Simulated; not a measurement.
# Angle-resolved view of the (100) face of CsCl-type RuSi (slab Ru6Si5), part 2 of 3

Aim: the bands that angle-resolved photoemission would see on the (100) face of CsCl-type RuSi (slab Ru6Si5), and the vacuum level.

DFT, PBEsol, plane-wave PAW, default files, scalar-relativistic.

So far, work function, upper face (eV): step 2 (relaxing the atoms) 4.52.

## Step 3: Layer-resolved bands, DOS and potential (continued)

Maxima picked by a test of local sharpness, so broad peaks and shoulders can be missing; peaks within 0.45 eV of a curve's cut are left out. Valence peaks, by row:

```
photon energy (eV)  binding energy (eV)  height (% of the maximum within 13 eV)  main shell  its share (%)
              21.2                  9.1                                   12.86       Ru 4d          93.12
              21.2                 5.65                                   30.34       Ru 4d          96.34
              21.2                  4.8                                   40.19       Ru 4d          97.89
              21.2                 4.15                                   47.02       Ru 4d          98.56
              21.2                 2.95                                   63.85       Ru 4d           99.4
              21.2                 2.35                                   91.97       Ru 4d          99.41
              21.2                 1.55                                     100       Ru 4d          99.56
              40.8                  9.1                                   11.46       Ru 4d          87.57
              40.8                 5.65                                   27.33       Ru 4d          95.15
              40.8                  4.8                                   35.75       Ru 4d           97.2
              40.8                 4.15                                   45.08       Ru 4d          98.25
              40.8                 2.35                                   87.43       Ru 4d           99.3
              40.8                 1.55                                     100       Ru 4d          99.51
              1254                 9.15                                   20.86       Ru 4d          58.64
              1254                 5.65                                   32.68       Ru 4d          90.41
              1254                  4.8                                   41.96       Ru 4d          94.95
              1254                 4.15                                    47.8       Ru 4d          96.51
              1254                 2.95                                   65.36       Ru 4d          98.31
              1254                 2.35                                      93       Ru 4d          98.05
              1254                 1.55                                     100       Ru 4d          98.17
              1487                 9.15                                   21.68       Ru 4d          56.47
              1487                 5.65                                   32.74       Ru 4d          90.26
              1487                  4.8                                   41.97       Ru 4d          94.95
              1487                 4.15                                   47.76       Ru 4d          96.52
              1487                 2.95                                   65.42       Ru 4d          98.25
              1487                 2.35                                   93.04       Ru 4d          97.94
              1487                 1.55                                     100       Ru 4d          98.03
              8048                  9.2                                   47.81       Si 3s           67.3
              8048                  5.7                                   37.92       Ru 4d          72.02
              8048                 4.85                                   42.65       Ru 4d          86.01
              8048                 4.15                                   46.74       Ru 4d          91.04
              8048                 2.95                                   63.97       Ru 4d           93.2
              8048                 2.35                                   93.09       Ru 4d          90.41
              8048                 1.55                                     100       Ru 4d          90.23
```

The planar mean, electrostatic potential oscillates, so the rows of the table below give means over windows of 1 Å about each position, cut where the curve ends. Its maxima inside the range that stand out by 2 % of the span (Å: eV): 7.5: -12.4, 8.6: -6.66, 10.3: -9.96, 11.5: -8.84, 13.2: -9.00, 14.4: -9.00, 16.1: -8.84, 17.2: -9.96, 19.0: -6.66, 20.1: -12.4. Its minima: 6.8: -20.7, 7.9: -13.1, 9.5: -21.1, 10.9: -13.1, 12.4: -21.3, 13.8: -13.2, 15.2: -21.3, 16.7: -13.1, 18.1: -21.1, 19.7: -13.1, 20.8: -20.7.

From the Fermi level. Planar mean, electrostatic potential against z; means over each step:

```
z (Å)  planar mean, electrostatic potential (eV)
    0                                       4.49
    1                                       4.49
    2                                       4.49
    3                                       4.48
    4                                       4.42
    5                                       3.67
    6                                      -6.19
    7                                      -17.1
    8                                      -11.5
    9                                      -13.3
   10                                      -14.4
   11                                      -11.6
   12                                      -16.1
   13                                      -12.5
   14                                      -11.5
   15                                      -17.0
   16                                      -11.9
   17                                      -11.7
   18                                      -17.8
   19                                      -9.56
   20                                      -13.3
   21                                      -16.7
   22                                      0.609
   23                                       4.20
   24                                       4.46
   25                                       4.49
   26                                       4.49
   27                                       4.49
```

Shapes are the site's partial DOS without matrix elements, which overweights lines from ligand s bands. Intensity against emission energy less the core level's binding energy, zero at the Fermi level; read off at these points; values in % of the unpolarised maximum:

```
emission energy less the core level's binding energy (eV)  Ru L-beta2  Si K-beta  Si K-beta, E along x  Si K-beta, E along y  Si K-beta, E along z  Si L2,3
                                                    -14.0        2.07      0.650                 0.660                 0.660                 0.629   0.0291
                                                    -13.0        2.67       1.16                  1.16                  1.16                  1.16     1.07
                                                    -12.0        3.70       3.49                  3.51                  3.51                  3.45     9.38
                                                    -11.0        5.65       8.36                  8.62                  8.62                  7.84     20.8
                                                    -10.0        9.57       15.3                  16.3                  16.3                  13.3     43.2
                                                     -9.0        14.4       19.9                  21.8                  21.8                  16.0     90.5
                                                     -8.0        16.6       15.6                  17.0                  17.0                  12.9     16.7
                                                     -7.0        22.5       31.5                  33.4                  33.4                  27.8     4.55
                                                     -6.0        37.0       85.9                  89.2                  89.2                  79.2     8.21
                                                     -5.6        43.8       99.7                   103                   103                  93.3     7.39
                                                     -5.5        45.5       99.9                   103                   103                  94.6     7.02
                                                     -5.0        53.5       93.9                  92.9                  92.9                  95.9     5.49
                                                     -4.0        67.8       62.9                  54.3                  54.3                  80.1     2.80
                                                     -3.0        86.2       42.3                  36.9                  36.9                  53.3     1.67
                                                     -2.0        99.8       43.5                  43.9                  43.9                  42.7     4.80
                                                     -1.0        87.3       30.7                  29.8                  29.8                  32.3     6.09
                                                      0.0        52.1       14.0                  13.4                  13.4                  14.5     4.34
                                                      1.0        23.9       2.58                  2.48                  2.48                  2.72   0.0192
```

The spectra weight each projected shell by its atomic cross section (Dirac–Hartree–Slater) and angular factor, for linear light with the analyser at 54.7° from the polarisation. Broadening, on top of any smearing of the DOS itself: a Gaussian of 0.1 eV and a Lorentzian of 0.2 eV plus 0 times the binding energy (full widths), Fermi edge at 20 K. Each atom is damped by exp[−depth/(λ cos θ)], θ = 0° from the normal, λ from the universal curve. Curves are cut 10 eV under the photon energy, above any shell that the free atom's threshold puts out of reach, or at the lower edge of the window: 11.2 eV at 21.2 eV, 14.7 eV at 40.8 eV, 14.7 eV at 1253.6 eV, 14.7 eV at 1486.7 eV and 14.7 eV at 8047.8 eV. A star in tables and legends marks shells that hold the states left over by the projection (1.4 % of the filled ones), a stand-in for orbitals that the files don't project on. Dipole terms alone, which is rough above 3 keV; no background, satellites or final-state effects.

Share of each shell in the spectrum's area (%), by photon energy:

```
shell  21.2 eV  40.8 eV  1253.6 eV  1486.7 eV  8047.8 eV
Ru 5s      0.0      0.1        1.1        1.3       10.7
Ru 4d     98.5     98.0       92.6       92.1       72.5
Si 3s      0.4      0.8        4.4        4.8       15.0
Si 3p      1.0      1.2        1.8        1.7        1.1
```

Cross sections used, in Mb an electron:

```
shell  21.2 eV  40.8 eV  1253.6 eV  1486.7 eV  8047.8 eV
Ru 5s    0.017    0.025     3.3e-4     2.4e-4     8.8e-6
Ru 4d      3.8      2.8     0.0021     0.0013     4.3e-6
Si 3s     0.13     0.19     7.8e-4     5.3e-4     7.1e-6
Si 3p     0.15     0.14     1.5e-4     8.8e-5     2.4e-7
```

Regions along c: top from 18.9 to 24.9 Å, middle from 11.8 to 15.8 Å.

States with weight above 0.08 nearest the zero at M of the zone, within the window kept, -8.0 to 2.4 eV (levels that the program groups as degenerate share a row):

```
E (eV)  weight, total  weight, top  weight, middle
 -1.16           1.00         0.26            0.23
 -1.06           2.00         0.40            0.33
 -0.64           1.00         0.17            0.16
 -0.06           2.00         0.44            0.51
  0.27           1.00         0.26            0.12
  0.87           1.00         0.00            0.95
  0.89           1.00         0.22            0.29
  0.93           1.00         0.00            0.94
  1.04           2.00         0.42            0.43
  1.13           1.00         0.17            0.28
```

States with weight above 0.08 nearest the zero at Γ of the zone, within the window kept, -8.0 to 2.4 eV (levels that the program groups as degenerate share a row):

```
E (eV)  weight, total  weight, top  weight, middle
 -0.67           1.00         0.00            0.88
 -0.52           1.00         0.00            0.77
 -0.48           2.00         0.65            0.11
 -0.38           1.00         0.47            0.01
 -0.37           1.00         0.48            0.00
 -0.28           1.00         0.03            0.07
 -0.26           1.00         0.03            0.17
 -0.25           2.00         0.48            0.35
  0.32           1.00         0.48            0.00
  0.32           1.00         0.48            0.00
```

States with weight above 0.08 nearest the zero at X of the zone, within the window kept, -8.0 to 2.4 eV (levels that the program groups as degenerate share a row):

```
E (eV)  weight, total  weight, top  weight, middle
 -1.24           1.00         0.16            0.23
 -1.20           1.00         0.50            0.00
 -1.20           1.00         0.50            0.00
 -0.75           1.00         0.16            0.48
  0.01           1.00         0.36            0.03
  0.10           1.00         0.29            0.11
  0.92           1.00         0.38            0.03
  0.92           1.00         0.34            0.11
  1.04           1.00         0.08            0.69
  1.26           1.00         0.03            0.83
```

The largest force component on a free atom is 0.137 eV/Å, so the geometry isn't quite at rest for these settings. At the Fermi level the DOS is 5.95 states/eV a cell, and on the broadened curves Ru 4d holds 79 % of the total there.

## Step 4: Core levels by total-energy differences

System of this step: Si5Ru6. The cell holds 44 atoms: 24 Ru and 20 Si. Its edges and angles: a = 5.832 Å, b = 5.832 Å, c = 27.581 Å, α = 90.0°, β = 90.0°, γ = 90.0°. It derives from SiRu. How the cell was made: not stoichiometric; both faces alike. Regions: L1, 4 atoms (4 Ru); L2, 4 atoms (4 Si); L3, 4 atoms (4 Ru); mid, 4 atoms (4 Si); rest, 28 atoms (12 Si and 16 Ru). Vacuum lies along c.

XPS shifts tell sites apart. Each chosen atom gets a core hole in a self-consistent pass of its own, in a cell repeated 2×2×1 to part the hole from its images.

Input file input.yaml:

```yaml
crystal:
  lattice:
    - [5.83224814, 0.0, 0.0]
    - [0.0, 5.83224814, 0.0]
    - [0.0, 0.0, 27.58062035]
  atoms:
    - { symbol: Ru_h, position: [0.5, 0.5, 0.7577498466] }
    - { symbol: Ru, position: [0.5, 1.0, 0.7577498466] }
    - { symbol: Ru, position: [1.0, 0.5, 0.7577498466] }
    - { symbol: Ru, position: [1.0, 1.0, 0.7577498466] }
    - { symbol: Si_h, position: [0.25, 0.25, 0.7134479593] }
    - { symbol: Si, position: [0.25, 0.75, 0.7134479593] }
    - { symbol: Si, position: [0.75, 0.25, 0.7134479593] }
    - { symbol: Si, position: [0.75, 0.75, 0.7134479593] }
    - { symbol: Ru_h, position: [0.5, 0.5, 0.6562301671] }
    - { symbol: Ru, position: [0.5, 1.0, 0.6562301671] }
    - { symbol: Ru, position: [1.0, 0.5, 0.6562301671] }
    - { symbol: Ru, position: [1.0, 1.0, 0.6562301671] }
    - { symbol: Si, position: [0.25, 0.25, 0.605730909] }
    - { symbol: Si, position: [0.25, 0.75, 0.605730909] }
    - { symbol: Si, position: [0.75, 0.25, 0.605730909] }
    - { symbol: Si, position: [0.75, 0.75, 0.605730909] }
    - { symbol: Ru, position: [0.5, 0.5, 0.552865455] }
    - { symbol: Ru, position: [0.5, 1.0, 0.552865455] }
    - { symbol: Ru, position: [1.0, 0.5, 0.552865455] }
    - { symbol: Ru, position: [1.0, 1.0, 0.552865455] }
    - { symbol: Si_h, position: [0.25, 0.25, 0.5] }
    - { symbol: Si, position: [0.25, 0.75, 0.5] }
    - { symbol: Si, position: [0.75, 0.25, 0.5] }
    - { symbol: Si, position: [0.75, 0.75, 0.5] }
    - { symbol: Ru, position: [0.5, 0.5, 0.447134545] }
    - { symbol: Ru, position: [0.5, 1.0, 0.447134545] }
    - { symbol: Ru, position: [1.0, 0.5, 0.447134545] }
    - { symbol: Ru, position: [1.0, 1.0, 0.447134545] }
    - { symbol: Si, position: [0.25, 0.25, 0.394269091] }
    - { symbol: Si, position: [0.25, 0.75, 0.394269091] }
    - { symbol: Si, position: [0.75, 0.25, 0.394269091] }
    - { symbol: Si, position: [0.75, 0.75, 0.394269091] }
    - { symbol: Ru, position: [0.5, 0.5, 0.3437698329] }
    - { symbol: Ru, position: [0.5, 1.0, 0.3437698329] }
    - { symbol: Ru, position: [1.0, 0.5, 0.3437698329] }
    - { symbol: Ru, position: [1.0, 1.0, 0.3437698329] }
    - { symbol: Si, position: [0.25, 0.25, 0.2865520407] }
    - { symbol: Si, position: [0.25, 0.75, 0.2865520407] }
    - { symbol: Si, position: [0.75, 0.25, 0.2865520407] }
    - { symbol: Si, position: [0.75, 0.75, 0.2865520407] }
    - { symbol: Ru, position: [0.5, 0.5, 0.2422501534] }
    - { symbol: Ru, position: [0.5, 1.0, 0.2422501534] }
    - { symbol: Ru, position: [1.0, 0.5, 0.2422501534] }
    - { symbol: Ru, position: [1.0, 1.0, 0.2422501534] }
kpoints:
  mp_grid: { grid: [6, 6, 1] }
scf:
  occupations: { method: fermi_dirac, width: 0.05 }
  n_extra_bands: 10
hamiltonian:
  xc: pbesol
  pseudopotentials: { kind: paw }
output:
  forces: true
  write_potential: true
  volumetric_format: []
  core_levels:
    shells: { Ru_h: "3d", Si_h: "2p" }
    counted_from: fermi_level
    add_spin: false
```

Started as:

```sh
$ dft run input.yaml --threads 4 --pin off --max-ram 14336MiB --backend cpu --events-out ev --progress --plain --runs-dir out
```

Elapsed: 17 min, on 4 threads of Arm Neoverse V1, shared host; peak memory 5.6 GiB.

This step gave:

| Item | Value |
| --- | --- |
| free energy | -152041.9431 eV |
| energy at zero smearing | -152041.8423 eV |
| smearing term TS | 0.2016 eV |
| symmetry operations | 2 |

Levels are total-energy differences with one electron taken from the core. The electron goes to the Fermi level, so the difference is a binding energy from E_F. The hole's nearest image is 5.8 Å away, and the holes carry no spin, so absolute levels are rough.

```
atom   region  shell  level (eV)  shift (eV)     j lines (eV)  doubts
 Ru1  layer 1     3d      278.36       -0.79  280.86 / 276.70       -
 Si5  layer 2     2p       99.22       -0.61    99.62 / 99.01       -
 Ru9  layer 3     3d      279.15       +0.00  281.64 / 277.48       -
Si21   middle     2p       99.82       +0.00   100.23 / 99.62       -
```

Levels of p, d and f shells are means over their two j lines, weighted by degeneracy; the splitting comes from the atom's own solve. Shifts count from the last listed atom of each element.

The intensity has structure finer than the step of the table below, so its rows give means over 0.25 eV, whole bins alone (the curve runs from 275 to 283 eV). Peaks (eV: height): 276.692: 100, 277.490: 99.8, 280.849: 66.6, 281.647: 66.7.

The Ru 3d lines of the listed atoms alone (other atoms of the cell aren't counted), as Gaussians 0.3 eV wide, no depth weighting. Table of intensity by Ru 3d level; means over each step:

Ru 3d level (eV), intensity (%) and a bar:
```
   276.00          0 
   276.25          1 
   276.50         36 #############
   276.75         80 ############################
   277.00         11 ####
   277.25         26 #########
   277.50         85 ##############################
   277.75         17 ######
   278.00          0 
   278.25          0 
   278.50          0 
   278.75          0 
   279.00          0 
   279.25          0 
   279.50          0 
   279.75          0 
   280.00          0 
   280.25          0 
   280.50          3 #
   280.75         44 ################
   281.00         36 #############
   281.25          3 #
   281.50         36 #############
   281.75         44 ################
   282.00          3 #
   282.25          0
```

The Si 2p lines of the listed atoms alone (other atoms of the cell aren't counted), as Gaussians 0.3 eV wide, no depth weighting. Intensity against Si 2p level; read off at these points:

Si 2p level (eV), intensity (%) and a bar:
```
    98.40          0 
    98.50          0 
    98.60          0 
    98.70          3 #
    98.80         17 #####
    98.90         45 ##############
    99.00         66 ####################
    99.01         67 ####################
    99.10         53 ################
    99.20         23 #######
    99.30          9 ###
    99.40         23 #######
    99.50         63 ###################
    99.60         99 ##############################
    99.61        100 ##############################
    99.70         83 #########################
    99.80         38 ###########
    99.90         10 ###
   100.00          8 ##
   100.10         20 ######
   100.20         32 ##########
   100.23         33 ##########
   100.30         29 #########
   100.40         14 ####
   100.50          4 #
   100.60          1 
   100.70          0 
   100.80          0
```

[end of part 2 of 3]

[Logs are printed without paths, hosts, clocks, repeated set-up lines and the standing remarks that a program may print on its own settings, such as how far it seeks lower states.]

[Hosts, paths, dates, database ids (printed as entryN), source tags and the programs' standing remarks are cut or masked in the printed files.]

[Maps of the electrostatic potential energy from the program leave out the sawtooth potential of an applied field or a dipole correction, so their vacuum need not be flat; work functions include it.]
